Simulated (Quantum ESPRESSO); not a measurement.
Records of electronic-structure calculations.

How LiBr (Fm-3m) screens a charge (Quantum ESPRESSO). Symmetry: Fm-3m, No. 225, cubic system. The conventional cell has a = 5.410 Å, b = 5.410 Å, c = 5.410 Å, α = 90.00°, β = 90.00°, γ = 90.00°. Li has 6 Br at 2.71 Å nearest. Nearest to Br lie 6 Li at 2.71 Å. Farther neighbours and most contacts between anions are not listed. The calculation used Quantum ESPRESSO plane-wave DFT, PBEsol, GBRV 1.5 PBEsol potentials; DFPT dielectric tensors, Born charges and zone-centre modes of the host (and 1 further level or step) in Quantum ESPRESSO 7.5, with pp set GBRV 1.5 PBEsol, k points 8x8x8 Gamma-centred, cutoff 544.228 eV, 9 bands, potential files Li: li_pbesol_v1.4.uspp.F.UPF, Br: br_pbesol_v1.4.uspp.F.UPF, valence Li: 3.0, Br: 7.0 e, potential kinds Li: us, Br: us, cell from relaxed with Quantum ESPRESSO at this level in an earlier run in one of its runs. The electronic dielectric constant, mean is 3.57, the static dielectric constant, mean is 12.68 and the lowest optical mode is 179 cm⁻¹. The highest optical mode without the long-range field is 179 cm⁻¹. It took 2 runs, 41 s in all on 8 MPI ranks of Arm Neoverse V2, shared host (the runs of this entry). The electrons alone screen by 3.57 on average and the ions raise this to 12.68, so the ions give 72 % of the static constant. All optical modes are real, so the cell is stable against zone-centre distortions; other wavevectors weren't tested.

```
CELL_PARAMETERS angstrom
0.00000 2.70515 2.70515
2.70515 0.00000 2.70515
2.70515 2.70515 0.00000
ATOMIC_POSITIONS crystal
Li 0.00000 0.00000 0.00000
Br 0.50000 0.50000 0.50000
```

[Logs are printed without paths, hosts, clocks, repeated set-up lines and the standing remarks that a program may print on its own settings, such as how far it seeks lower states.]

[Hosts, paths, dates, database ids (printed as entryN), source tags and the programs' standing remarks are cut or masked in the printed files.]
